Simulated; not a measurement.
## From HSE06 to G0W0: HfNCl (layers cut from the bulk crystal)

The cell holds 6 atoms: 2 Cl, 2 Hf and 2 N. Cell: a = 3.575 Å, b = 3.575 Å, c = 35.700 Å, α = 90.0°, β = 90.0°, γ = 120.0°. It derives from HfNCl. Vacuum lies along c.

| Item | Value |
| --- | --- |
| method | G0W0 on HSE06, plane waves, PAW; PAW set soft_1 (and 1 further level or step) |
| program | unnamed code |
| settings of one run | cutoff 420 eV, 6×6×1 k-mesh, PAW set soft 1, empty bands 218, screening cutoff 39 eV, screening contour deformation, QP bands (v2, c2) |
| cost | 2 runs, 7.8 min in all on 4 threads of Arm Neoverse V2, shared host (the runs of this entry) |
| notes | In doubt: masses and optical values from hybrid runs of this build are listed as unsure (in some of the runs), which bears on the screening that GW takes from such a start. Values taken over the cell’s volume include its vacuum. The structure was relaxed with PBE-D3(BJ). Limits: coarse mesh for a sheet; no spin-orbit coupling. |
| HSE06 gap over mesh and listed points | 3.378 eV, from k = Γ to k = (0.333, 0.333, 0.000) |
| G0W0@HSE06 gap over 6 of 7 irreducible mesh points | 4.190 eV, from k = Γ to k = (0.333, 0.333, 0.000) |
| GW settings | 6×6×1 mesh, 218 empty bands, screening to 39 eV, PAW set soft_1 files |
| known limits | finite bands, screening cutoff and k mesh; no spin-orbit coupling in G0W0; screening cutoff under 40 eV |

Over 6 of 7 irreducible mesh points the G0W0 gap is 4.190 eV, from k = Γ to k = (0.333, 0.333, 0.000). The HSE06 gap of this run on the mesh is 3.378 eV. The two states that bound the G0W0 gap lie that far apart at the start, so the correction of the gap is 4.190 − 3.378 = +0.812 eV. The valence state moves by −7.149 − (−7.437) = +0.288 eV and the conduction state by −2.959 − (−4.059) = +1.100 eV, on the run's own scale; how far single levels stand from their limit in bands is not shown.

[Runs of the session that timed out or met a known fault of the program may be left out.]

[Cells called generated may have been cut or substituted from an entry of the Crystallography Open Database or the Materials Project.]

[Hosts, paths, dates, database ids (printed as entryN), source tags and the programs' standing remarks are cut or masked in the printed files.]
